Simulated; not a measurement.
# V_i (6-fold void) in Li3VO4 (Pmn2_1), charge +1

How does the lattice of Li3VO4 (Pmn2_1) respond to V_i (6-fold void) at charge +1, and which states lie at the filling edge? The model is a cell of 64 host atoms with 1 V put in.

Method: plane-wave PAW DFT, PBEsol; relaxation and single points of a defect supercell at fixed charge in a uniform background.

**1. Starting point**

The cell holds 65 atoms: 24 Li, 9 V and 32 O. Cell: a = 9.648 Å, b = 9.648 Å, c = 9.648 Å, α = 98.7°, β = 111.7°, γ = 118.7°. It derives from Li3VO4 (space group Pmn2_1). Nearest the centre at fractional (0.414, 0.165, 0.249): V65 at 0.00 Å, Li23 at 2.02 Å, O33 at 2.02 Å, O42 at 2.02 Å, Li5 at 2.03 Å, Li9 at 2.03 Å, O57 at 2.29 Å, O37 at 2.37 Å. The cell carries charge +1.

The host's dielectric constants go in as inputs: (3.25, 3.13, 3.33) for the electrons alone, (6.65, 6.29, 7.70) with the ions, from a response run on this crystal (DFPT, PBEsol) at that run's own cell.

The cell's shortest repeat is 9.6 Å.

**2. Relaxing the atoms, PBEsol**

Random displacements of about 0.05 Å break the site symmetry at the start, so that the relaxation can reach a distorted minimum if there is one. Forces are taken at one point at (¼, ¼, ¼). The cell holds 1 electron fewer than the neutral one, with a uniform background that keeps it neutral on the whole.

Input file qp1.relax/input.yaml:

```yaml
crystal:
  lattice:
    - [-6.28601216, 5.41796067, 4.92165736]
    - [6.28601216, -5.41796067, 4.92165736]
    - [6.28601216, 5.41796067, -4.92165736]
  atoms:
    - { symbol: Li, position: [0.33914451, 0.12883353, 0.45779915] }
    - { symbol: Li, position: [0.33914451, 0.62883353, 0.95779915] }
    - { symbol: Li, position: [0.83914451, 0.12883353, 0.95779915] }
    - { symbol: Li, position: [0.83914451, 0.62883353, 0.45779915] }
    - { symbol: Li, position: [0.42103438, 0.38134536, 0.29220085] }
    - { symbol: Li, position: [0.42103438, 0.88134536, 0.79220085] }
    - { symbol: Li, position: [0.92103438, 0.38134536, 0.79220085] }
    - { symbol: Li, position: [0.92103438, 0.88134536, 0.29220085] }
    - { symbol: Li, position: [0.42103438, 0.12883353, 0.03968902] }
    - { symbol: Li, position: [0.42103438, 0.62883353, 0.53968902] }
    - { symbol: Li, position: [0.92103438, 0.12883353, 0.53968902] }
    - { symbol: Li, position: [0.92103438, 0.62883353, 0.03968902] }
    - { symbol: Li, position: [0.33914451, 0.38134536, 0.71031098] }
    - { symbol: Li, position: [0.33914451, 0.88134536, 0.21031098] }
    - { symbol: Li, position: [0.83914451, 0.38134536, 0.21031098] }
    - { symbol: Li, position: [0.83914451, 0.88134536, 0.71031098] }
    - { symbol: Li, position: [0.08861835, 0.25533765, 0.33328069] }
    - { symbol: Li, position: [0.08861835, 0.75533765, 0.83328069] }
    - { symbol: Li, position: [0.58861835, 0.25533765, 0.83328069] }
    - { symbol: Li, position: [0.58861835, 0.75533765, 0.33328069] }
    - { symbol: Li, position: [0.17205696, 0.25533765, 0.91671931] }
    - { symbol: Li, position: [0.17205696, 0.75533765, 0.41671931] }
    - { symbol: Li, position: [0.67205696, 0.25533765, 0.41671931] }
    - { symbol: Li, position: [0.67205696, 0.75533765, 0.91671931] }
    - { symbol: V, position: [0.08546854, 0.00052658, 0.08494196] }
    - { symbol: V, position: [0.08546854, 0.50052658, 0.58494196] }
    - { symbol: V, position: [0.58546854, 0.00052658, 0.58494196] }
    - { symbol: V, position: [0.58546854, 0.50052658, 0.08494196] }
    - { symbol: V, position: [0.16558462, 0.00052658, 0.66505804] }
    - { symbol: V, position: [0.16558462, 0.50052658, 0.16505804] }
    - { symbol: V, position: [0.66558462, 0.00052658, 0.16505804] }
    - { symbol: V, position: [0.66558462, 0.50052658, 0.66505804] }
    - { symbol: O, position: [0.21519257, 0.1676592, 0.27234663] }
    - { symbol: O, position: [0.21519257, 0.6676592, 0.77234663] }
    - { symbol: O, position: [0.71519257, 0.1676592, 0.77234663] }
    - { symbol: O, position: [0.71519257, 0.6676592, 0.27234663] }
    - { symbol: O, position: [0.41314872, 0.32682811, 0.08632061] }
    - { symbol: O, position: [0.41314872, 0.82682811, 0.58632061] }
    - { symbol: O, position: [0.91314872, 0.32682811, 0.58632061] }
    - { symbol: O, position: [0.91314872, 0.82682811, 0.08632061] }
    - { symbol: O, position: [0.21519257, 0.44284594, 0.54753337] }
    - { symbol: O, position: [0.21519257, 0.94284594, 0.04753337] }
    - { symbol: O, position: [0.71519257, 0.44284594, 0.04753337] }
    - { symbol: O, position: [0.71519257, 0.94284594, 0.54753337] }
    - { symbol: O, position: [0.14531257, 0.44284594, 0.97765337] }
    - { symbol: O, position: [0.14531257, 0.94284594, 0.47765337] }
    - { symbol: O, position: [0.64531257, 0.44284594, 0.47765337] }
    - { symbol: O, position: [0.64531257, 0.94284594, 0.97765337] }
    - { symbol: O, position: [0.14531257, 0.1676592, 0.70246663] }
    - { symbol: O, position: [0.14531257, 0.6676592, 0.20246663] }
    - { symbol: O, position: [0.64531257, 0.1676592, 0.20246663] }
    - { symbol: O, position: [0.64531257, 0.6676592, 0.70246663] }
    - { symbol: O, position: [0.37002561, 0.05452162, 0.81550399] }
    - { symbol: O, position: [0.37002561, 0.55452162, 0.31550399] }
    - { symbol: O, position: [0.87002561, 0.05452162, 0.31550399] }
    - { symbol: O, position: [0.87002561, 0.55452162, 0.81550399] }
    - { symbol: O, position: [0.48901763, 0.05452162, 0.43449601] }
    - { symbol: O, position: [0.48901763, 0.55452162, 0.93449601] }
    - { symbol: O, position: [0.98901763, 0.05452162, 0.93449601] }
    - { symbol: O, position: [0.98901763, 0.55452162, 0.43449601] }
    - { symbol: O, position: [0.49050749, 0.32682811, 0.66367939] }
    - { symbol: O, position: [0.49050749, 0.82682811, 0.16367939] }
    - { symbol: O, position: [0.99050749, 0.32682811, 0.16367939] }
    - { symbol: O, position: [0.99050749, 0.82682811, 0.66367939] }
    - { symbol: V, position: [0.414178, 0.165194, 0.248984] }
  host:
    repeats: [1, 1, 1]
    atoms:
      - { symbol: Li, position: [0.33914451, 0.12883353, 0.45779915] }
      - { symbol: Li, position: [0.33914451, 0.62883353, 0.95779915] }
      # ... 62 more atoms of the perfect host
total_charge: 1
basis:
  ecutwfc: 420
  xc_grid: 2
hamiltonian:
  xc: pbesol
kpoints:
  mp_grid: { grid: [1, 1, 1], shift: [0.25, 0.25, 0.25] }
scf:
  occupations: { method: fixed }
  max_iter: 100
output:
  forces: true
  charged_corrections:
    epsilon: [3.25, 3.13, 3.33]
    static_epsilon: [6.65, 6.29, 7.7]
    defect_position: [0.414178, 0.165194, 0.248984]
relax:
  f_tol: 0.02
  max_steps: 80
  random_displacement: { amplitude: 0.05, seed: 2857 }
checkpoint:
  write: "../qp1.relax.run"
  compress: false
  write_wavefunctions: true
  write_every: 100000
```

Started as:

```console
$ dft run input.yaml --threads 4 --pin off --max-ram 7536MiB --backend cpu --events-out ev --progress --plain --runs-dir out
```

Numbers of over 12 decimals in the logs are rounded to 6 here.

The program printed:

```text
[... repeated set-up lines and file paths are left out, and long positions are rounded to six places ...]
Engine: dft, x86_64-unknown-linux-gnu
Pseudopotentials: kind: paw
Pseudopotential: Li, paw, valence charge 3, recommended cutoff 420 eV (normal), Li.paw
Pseudopotential: V, paw, valence charge 13, recommended cutoff 420 eV (normal), V.paw
Pseudopotential: O, paw, valence charge 6, recommended cutoff 420 eV (normal), O.paw
Functional definition: PBEsol
  exchange = pbesol_x
  correlation = pbesol_c
Crystal: 65 atoms, lattice volume = 670.475 Å³
Basis set: ecut = 420 eV, 13091 PW (Γ), exchange–correlation on 144×144×144 points (8 copies of the dense FFT grid, shifted against one another)
Bands: 255, of which v1, the nominal top of the filled ones, is band 190 counted from 1 (189 counted from 0)
Symmetry: 1 space group operations
k-points: 1
Non-local potential: Li, projectors of the file, l = 0: 3, l = 1: 2, l = 2: 1
Non-local potential: V, projectors of the file, l = 0: 3, l = 1: 2, l = 2: 3, l = 3: 1
Non-local potential: O, projectors of the file, l = 0: 2, l = 1: 2, l = 2: 1
PAW form: soft (Blöchl's): semilocal exchange-correlation on the pseudo side does not see the compensation charge
PAW frozen core: V, regenerated for the run's functional, and the local potential with it (the file was generated under x = pbe(κ = 0.804, μ = 0.219515), c = pbe(β = 0.066725))
PAW frozen core: O, regenerated for the run's functional, and the local potential with it (the file was generated under x = pbe(κ = 0.804, μ = 0.219515), c = pbe(β = 0.066725))
PAW one-centre angular grid: Li, 110 points (default); XC on 64 Gauss nodes
PAW one-centre angular grid: V, 590 points (default); XC on 64 Gauss nodes
PAW one-centre angular grid: O, 110 points (default); XC on 64 Gauss nodes
Initial density: superposition of atomic densities (neutral atoms scaled as one to the charged cell's electrons: chi_scale 0, normalization atom), corrected by the library's trained network
Initial wavefunctions: pseudopotential atomic-orbital guess
Functional: x = pbesol(κ = 0.804, μ = 0.123457), c = pbesol(β = 0.046)
SCF iter   1: F=—  HF=-48858.738440 eV  |F-HF|=—  |Δ(HF+E_count)|=         —  Δρ=2.22e-2  dr2=3.77e0  ethr=1.77e-3  ⟨swp⟩=5.0  Hψ=681  notcnv=0  defer=62
preconditioner: auto → Resta (q_TF=auto, 2.482 Å⁻¹)  ε∞=5.1  [insulator: Δε(μ)=0.121 eV  Ē_g=11.447 eV  n_scr=170 (ndim 8)  ℏωp=23.1 eV  f_vac=0.041  ε∞_Penn≈5.1]
SCF iter   2: F=—  HF=-48858.825396 eV  |F-HF|=—  |Δ(HF+E_count)|=   8.70e-2  Δρ=3.07e-2  dr2=4.14e0  ethr=9.92e-4  ⟨swp⟩=3.0  Hψ=454  notcnv=0  defer=59
SCF iter   3: F=—  HF=-48858.209451 eV  |F-HF|=—  |Δ(HF+E_count)|=   6.16e-1  Δρ=2.19e-2  dr2=1.28e0  ethr=9.92e-4  ⟨swp⟩=2.0  Hψ=397  notcnv=0  defer=62
SCF iter   4: F=—  HF=-48858.505950 eV  |F-HF|=—  |Δ(HF+E_count)|=   2.96e-1  Δρ=2.02e-2  dr2=1.52e0  ethr=3.38e-4  ⟨swp⟩=4.0  Hψ=383  notcnv=0  defer=63
SCF iter   5: F=—  HF=-48858.439654 eV  |F-HF|=—  |Δ(HF+E_count)|=   6.63e-2  Δρ=1.94e-2  dr2=9.61e-1  ethr=3.38e-4  ⟨swp⟩=2.0  Hψ=270  notcnv=0  defer=59
SCF iter   6: F=—  HF=-48858.322870 eV  |F-HF|=—  |Δ(HF+E_count)|=   1.17e-1  Δρ=1.71e-2  dr2=7.76e-1  ethr=2.53e-4  ⟨swp⟩=2.0  Hψ=200  notcnv=0  defer=63
SCF iter   7: F=—  HF=-48858.190090 eV  |F-HF|=—  |Δ(HF+E_count)|=   1.33e-1  Δρ=1.32e-2  dr2=4.50e-1  ethr=2.04e-4  ⟨swp⟩=2.0  Hψ=380  notcnv=0  defer=63
SCF iter   8: F=—  HF=-48858.143331 eV  |F-HF|=—  |Δ(HF+E_count)|=   4.68e-2  Δρ=1.61e-2  dr2=6.62e-1  ethr=1.19e-4  ⟨swp⟩=2.0  Hψ=200  notcnv=0  defer=63
SCF iter   9: F=—  HF=-48858.147365 eV  |F-HF|=—  |Δ(HF+E_count)|=   4.03e-3  Δρ=1.55e-2  dr2=5.85e-1  ethr=1.19e-4  ⟨swp⟩=2.0  Hψ=197  notcnv=0  defer=61
SCF iter  10: F=—  HF=-48858.145079 eV  |F-HF|=—  |Δ(HF+E_count)|=   2.29e-3  Δρ=1.21e-2  dr2=3.60e-1  ethr=1.19e-4  ⟨swp⟩=2.0  Hψ=199  notcnv=0  defer=61
SCF iter  11: F=—  HF=-48858.133949 eV  |F-HF|=—  |Δ(HF+E_count)|=   1.11e-2  Δρ=1.30e-2  dr2=4.13e-1  ethr=9.48e-5  ⟨swp⟩=1.0  Hψ=263  notcnv=0  defer=61
SCF iter  12: F=—  HF=-48858.153342 eV  |F-HF|=—  |Δ(HF+E_count)|=   1.94e-2  Δρ=1.91e-2  dr2=8.89e-1  ethr=9.48e-5  ⟨swp⟩=1.0  Hψ=194  notcnv=0  defer=61
SCF iter  13: F=—  HF=-48858.137801 eV  |F-HF|=—  |Δ(HF+E_count)|=   1.55e-2  Δρ=1.24e-2  dr2=3.79e-1  ethr=9.48e-5  ⟨swp⟩=1.0  Hψ=194  notcnv=0  defer=61
SCF iter  14: F=—  HF=-48858.137915 eV  |F-HF|=—  |Δ(HF+E_count)|=   1.14e-4  Δρ=1.96e-2  dr2=9.41e-1  ethr=9.48e-5  ⟨swp⟩=1.0  Hψ=194  notcnv=0  defer=61  recentre
SCF iter  15: F=—  HF=-48858.132127 eV  |F-HF|=—  |Δ(HF+E_count)|=   5.79e-3  Δρ=9.10e-3  dr2=2.04e-1  ethr=9.48e-5  ⟨swp⟩=1.0  Hψ=194  notcnv=0  defer=61
SCF iter  16: F=—  HF=-48858.132074 eV  |F-HF|=—  |Δ(HF+E_count)|=   5.33e-5  Δρ=1.08e-2  dr2=2.85e-1  ethr=5.36e-5  ⟨swp⟩=1.0  Hψ=194  notcnv=0  defer=61
SCF iter  17: F=—  HF=-48858.130336 eV  |F-HF|=—  |Δ(HF+E_count)|=   1.74e-3  Δρ=3.91e-3  dr2=3.77e-2  ethr=5.36e-5  ⟨swp⟩=1.0  Hψ=194  notcnv=0  defer=61
SCF iter  18: F=—  HF=-48858.130497 eV  |F-HF|=—  |Δ(HF+E_count)|=   1.61e-4  Δρ=7.22e-3  dr2=1.28e-1  ethr=9.91e-6  ⟨swp⟩=1.0  Hψ=194  notcnv=0  defer=61  recentre
SCF iter  19: F=—  HF=-48858.130521 eV  |F-HF|=—  |Δ(HF+E_count)|=   2.44e-5  Δρ=6.11e-3  dr2=9.10e-2  ethr=9.91e-6  ⟨swp⟩=1.0  Hψ=194  notcnv=0  defer=61
SCF iter  20: F=—  HF=-48858.130268 eV  |F-HF|=—  |Δ(HF+E_count)|=   2.53e-4  Δρ=2.97e-3  dr2=2.16e-2  ethr=9.91e-6  ⟨swp⟩=1.0  Hψ=194  notcnv=0  defer=61
SCF iter  21: F=—  HF=-48858.130250 eV  |F-HF|=—  |Δ(HF+E_count)|=   1.88e-5  Δρ=2.26e-3  dr2=1.25e-2  ethr=5.68e-6  ⟨swp⟩=1.0  Hψ=194  notcnv=0  defer=61
SCF iter  22: F=—  HF=-48858.130255 eV  |F-HF|=—  |Δ(HF+E_count)|=   5.29e-6  Δρ=2.51e-3  dr2=1.55e-2  ethr=3.29e-6  ⟨swp⟩=1.0  Hψ=194  notcnv=0  defer=61
SCF iter  23: F=—  HF=-48858.130214 eV  |F-HF|=—  |Δ(HF+E_count)|=   4.14e-5  Δρ=1.74e-4  dr2=7.57e-5  ethr=3.29e-6  ⟨swp⟩=1.0  Hψ=194  notcnv=0  defer=61
SCF iter  24: F=—  HF=-48858.129933 eV  |F-HF|=—  |Δ(HF+E_count)|=   2.80e-4  Δρ=1.71e-5  dr2=8.61e-7  ethr=2.63e-9  ⟨swp⟩=2.0  Hψ=516  notcnv=0
SCF iter  25: F=—  HF=-48858.129933 eV  |F-HF|=—  |Δ(HF+E_count)|=   5.85e-8  Δρ=1.01e-4  dr2=2.50e-5  ethr=2.27e-10  ⟨swp⟩=2.0  Hψ=196  notcnv=0  defer=61
SCF iter  26: F=-48858.129929 eV  HF=-48858.129933 eV  |F-HF|=4.31e-6  |Δ(HF+E_count)|=   4.38e-8  Δρ=5.00e-5  dr2=6.14e-6  ethr=2.27e-10  ⟨swp⟩=1.0  Hψ=454  notcnv=0
SCF 1 converged in 26 iterations: F = -48858.129929 eV  dr2 = 6.14e-6
  greatest PAW one-centre occupation: 1.000 electrons in one spin orbital (limit 2), on the Li atom at site 8 (counted from 0), in its partial waves of l = 0
[...]
relax step   6: F+E_penalty+E_count = -48862.97870278 eV  Δ(F+E_penalty+E_count) = -1.734e-2 eV  max|allowed force component| = 8.489e-2 eV/Å  Δτ_max = 0.2000 Å  (19 SCF iters, dr2 threshold 2.79e-6 eV, accepted)
relax step   7: F+E_penalty+E_count = -48862.98462003 eV  Δ(F+E_penalty+E_count) = -5.917e-3 eV  max|allowed force component| = 9.262e-2 eV/Å  Δτ_max = 0.0844 Å  (17 SCF iters, dr2 threshold 2.35e-6 eV, accepted)
relax step   8: F+E_penalty+E_count = -48862.98942714 eV  Δ(F+E_penalty+E_count) = -4.807e-3 eV  max|allowed force component| = 5.130e-2 eV/Å  Δτ_max = 0.0591 Å  (13 SCF iters, dr2 threshold 6.42e-6 eV, accepted)
relax step   9: F+E_penalty+E_count = -48862.98977848 eV  Δ(F+E_penalty+E_count) = -3.513e-4 eV  max|allowed force component| = 6.489e-2 eV/Å  Δτ_max = 0.1182 Å  (21 SCF iters, dr2 threshold 8.07e-7 eV, accepted)
relax step  10: F+E_penalty+E_count = -48862.99192428 eV  Δ(F+E_penalty+E_count) = -2.146e-3 eV  max|allowed force component| = 3.121e-2 eV/Å  Δτ_max = 0.0528 Å  (20 SCF iters, dr2 threshold 1.29e-6 eV, accepted)
SCF iter   1: F=—  HF=-48862.992433 eV  |F-HF|=—  |Δ(HF+E_count)|=         —  Δρ=1.63e-3  dr2=7.75e-3  ethr=4.36e-6  ⟨swp⟩=4.0  Hψ=364  notcnv=0  defer=63
SCF iter   2: F=—  HF=-48863.020714 eV  |F-HF|=—  |Δ(HF+E_count)|=   2.83e-2  Δρ=1.47e-2  dr2=6.31e-1  ethr=2.04e-6  ⟨swp⟩=2.0  Hψ=447  notcnv=0  defer=63  recentre
SCF iter   3: F=—  HF=-48862.992710 eV  |F-HF|=—  |Δ(HF+E_count)|=   2.80e-2  Δρ=3.28e-3  dr2=2.73e-2  ethr=2.04e-6  ⟨swp⟩=3.0  Hψ=383  notcnv=0  defer=63
SCF iter   4: F=—  HF=-48862.992467 eV  |F-HF|=—  |Δ(HF+E_count)|=   2.43e-4  Δρ=2.19e-3  dr2=1.26e-2  ethr=2.04e-6  ⟨swp⟩=1.0  Hψ=198  notcnv=0  defer=57
SCF iter   5: F=—  HF=-48862.992491 eV  |F-HF|=—  |Δ(HF+E_count)|=   2.39e-5  Δρ=1.84e-3  dr2=9.54e-3  ethr=2.04e-6  ⟨swp⟩=2.0  Hψ=201  notcnv=0  defer=57
SCF iter   6: F=—  HF=-48862.992463 eV  |F-HF|=—  |Δ(HF+E_count)|=   2.75e-5  Δρ=1.94e-3  dr2=1.00e-2  ethr=2.04e-6  ⟨swp⟩=2.0  Hψ=199  notcnv=0  defer=57
SCF iter   7: F=—  HF=-48862.992390 eV  |F-HF|=—  |Δ(HF+E_count)|=   7.36e-5  Δρ=1.23e-3  dr2=3.93e-3  ethr=2.04e-6  ⟨swp⟩=1.0  Hψ=198  notcnv=0  defer=57
SCF iter   8: F=—  HF=-48862.992351 eV  |F-HF|=—  |Δ(HF+E_count)|=   3.89e-5  Δρ=1.16e-3  dr2=3.47e-3  ethr=1.03e-6  ⟨swp⟩=2.0  Hψ=199  notcnv=0  defer=57
SCF iter   9: F=—  HF=-48862.992316 eV  |F-HF|=—  |Δ(HF+E_count)|=   3.52e-5  Δρ=3.97e-4  dr2=4.11e-4  ethr=9.12e-7  ⟨swp⟩=1.0  Hψ=198  notcnv=0  defer=57
SCF iter  10: F=—  HF=-48862.992259 eV  |F-HF|=—  |Δ(HF+E_count)|=   5.68e-5  Δρ=1.14e-4  dr2=3.37e-5  ethr=1.08e-7  ⟨swp⟩=1.0  Hψ=198  notcnv=0  defer=57
SCF iter  11: F=—  HF=-48862.992085 eV  |F-HF|=—  |Δ(HF+E_count)|=   1.73e-4  Δρ=3.41e-5  dr2=3.23e-6  ethr=8.86e-9  ⟨swp⟩=1.0  Hψ=255  notcnv=0  defer=57
SCF iter  12: F=—  HF=-48862.992085 eV  |F-HF|=—  |Δ(HF+E_count)|=   9.28e-8  Δρ=6.62e-5  dr2=1.15e-5  ethr=8.50e-10  ⟨swp⟩=2.0  Hψ=200  notcnv=0  defer=57
SCF iter  13: F=—  HF=-48862.992085 eV  |F-HF|=—  |Δ(HF+E_count)|=   5.28e-8  Δρ=8.19e-5  dr2=1.71e-5  ethr=8.50e-10  ⟨swp⟩=2.0  Hψ=200  notcnv=0  defer=57
SCF iter  14: F=—  HF=-48862.992085 eV  |F-HF|=—  |Δ(HF+E_count)|=   1.48e-7  Δρ=2.52e-5  dr2=1.67e-6  ethr=8.50e-10  ⟨swp⟩=1.0  Hψ=198  notcnv=0  defer=57
SCF iter  15: F=—  HF=-48862.992085 eV  |F-HF|=—  |Δ(HF+E_count)|=   4.18e-9  Δρ=1.08e-5  dr2=3.63e-7  ethr=4.40e-10  ⟨swp⟩=2.0  Hψ=200  notcnv=0  defer=57
SCF iter  16: F=-48862.992085 eV  HF=-48862.992085 eV  |F-HF|=4.38e-8  |Δ(HF+E_count)|=   3.41e-9  Δρ=4.67e-6  dr2=6.01e-8  ethr=2.63e-11  ⟨swp⟩=2.0  Hψ=592  notcnv=0
SCF 11 converged in 16 iterations: F = -48862.992085 eV  dr2 = 6.01e-8
relax step  11: F+E_penalty+E_count = -48862.99208525 eV  Δ(F+E_penalty+E_count) = -1.610e-4 eV  max|allowed force component| = 9.028e-3 eV/Å  Δτ_max = 0.0029 Å  (16 SCF iters, accepted)
NSCF: frozen V_eff on 1 k-points
the band table was solved once a step of the walk had ended and its energy, with any forces and stress, was formed, with the checks that follow a solve (1055 applications of the Hamiltonian). They found nothing against the state; [...]
SCF converged after 16 iterations
Free energy (F): -48862.992085 eV
Harris-Foulkes:  -48862.992085 eV  (|F-HF|=4.38e-8)
Internal energy: -48862.992085 eV  (E = F + TS)
E sigma→0 (E₀):  -48862.992085 eV
Fermi energy:    7.140130 eV
--- Per-component energies (eV) ---
  E_band       = -5051.960887
  E_kinetic    = 9161.068167
  E_local      = -30805.592164  (includes V_loc(G=0)·N_el)
  E_nonlocal   = 319.957109
  E_hartree    = 12124.235180
  E_xc         = -3754.797302
  E_vxc        = -4809.690110  (∫ρ·V_xc dr)
  E_paw        = -15102.920457  (= ΣΔE_a)
  E_vpaw       = -3166.255225  (= ΣTr[D̂ρ^β])
  E_aug_tail   = 0.081190  (compensation charges beyond the density's cutoff)
  E_ewald      = -20807.500133
  E_core_change = 2.476325  (= ΣΔE_core)
  E_smearing   = -0.000000  (= −TS)
  E_closure    = 0.000000  (closes the sum)
  E_deformation_potential = 15.571745  (in the stress; not in F)
  Σ components = -48862.992085   (vs F -48862.992085, Δ=0.00e0)
--- Forces (eV/Å), atoms counted from 1 ---
  atom   1  Li    -0.00043456     0.00029700     0.00016375
  atom   2  Li    -0.00033655     0.00062412     0.00007807
  [... 2 atoms left out ...]
  atom   5  Li    -0.00097794    -0.00020665    -0.00092129
  [... 3 atoms left out ...]
  atom   9  Li     0.00054684    -0.00025851    -0.00046778
  [... 4 atoms left out ...]
  atom  14  Li     0.00057063    -0.00015274    -0.00022906
  [... 8 atoms left out ...]
  atom  23  Li     0.00014073    -0.00414784    -0.00174842
  [... 9 atoms left out ...]
  atom  33  O      0.00406096    -0.00077641    -0.00190421
  [... 3 atoms left out ...]
  atom  37  O     -0.00052592    -0.00087871    -0.00080939
  [... 4 atoms left out ...]
  atom  42  O     -0.00574143    -0.00047239    -0.00126283
  [... 14 atoms left out ...]
  atom  57  O      0.00009073     0.00064840    -0.00083658
  [... 7 atoms left out ...]
  atom  65  V      0.00066652    -0.00022792    -0.00333642
  max |Σ_I F_I| component: 2.36e-5 eV/Å
--- Charged-cell corrections in eV (Makov–Payne, q = +1.000 e, ε = [6.650, 6.290, 7.700]) ---
  F (periodic)     = -48862.992085  (uncorrected; the corrections below are reported, never added to it)
  E_corr1          = +0.345639  (monopole, q²α_M/2ε̄L, of the cell on which ε is isotropic)
  F Makov-Payne    = -48862.646446  (F + E_corr1; no measured alignment; for a localised charge, not one spread in a band: unchecked)
  no potential alignment in this run, which stands beside a crystal: run the host's input off dft write-host-input, and read the two finished runs by dft place-levels (neither reads a slab, a wire or a sheet, whose cell leaves a vacuum)
--- Band table (eV) ---
  k-point 0: bands = ["-59.3393", "-59.3162", "-59.3161", "-59.2846", [... 247 left out ...] "13.8509", "13.8989", "13.9964", "14.0717"]
--- Relaxed structure (11 steps of the walk, 11 accepted, 0 SCFs on fresh bases) ---
  F+E_penalty+E_count = -48862.99208525 eV   max|allowed force component| = 9.028e-3 eV/Å
  atoms:
    - { symbol: Li, position: [0.320819, 0.124109, 0.469229] }
    - { symbol: Li, position: [0.339024, 0.624858, 0.960313] }
    [... 2 atoms left out ...]
    - { symbol: Li, position: [0.432823, 0.424784, 0.310906] }
    [... 3 atoms left out ...]
    - { symbol: Li, position: [0.432769, 0.121991, 0.008151] }
    [... 4 atoms left out ...]
    - { symbol: Li, position: [0.320837, 0.851713, 0.196833] }
    [... 8 atoms left out ...]
    - { symbol: Li, position: [0.757398, 0.319047, 0.438456] }
    [... 9 atoms left out ...]
    - { symbol: O, position: [0.242712, 0.187542, 0.286676] }
    [... 3 atoms left out ...]
    - { symbol: O, position: [0.426461, 0.308297, 0.118287] }
    [... 4 atoms left out ...]
    - { symbol: O, position: [0.242694, 0.956143, 0.055285] }
    [... 14 atoms left out ...]
    - { symbol: O, position: [0.469808, 0.062004, 0.407917] }
    [... 7 atoms left out ...]
    - { symbol: V, position: [0.421744, 0.166913, 0.254952] }
```

Wall time 1.7 min (4 threads of Intel Xeon 6975P-C (Granite Rapids), shared host); peak memory 1.4 GiB.

(Part 1 of 2 ends here.)

[Logs are printed without paths, hosts, clocks, repeated set-up lines and the standing remarks that a program may print on its own settings, such as how far it seeks lower states.]

[Hosts, paths, dates, database ids (printed as entryN), source tags and the programs' standing remarks are cut or masked in the printed files.]

[A defect's name tells the site on which it was built; relaxed atoms can leave that site.]

[For some hosts the program warned that the k-mesh of the response run may be too coarse for force constants and the static dielectric constant; such warnings are not shown here.]
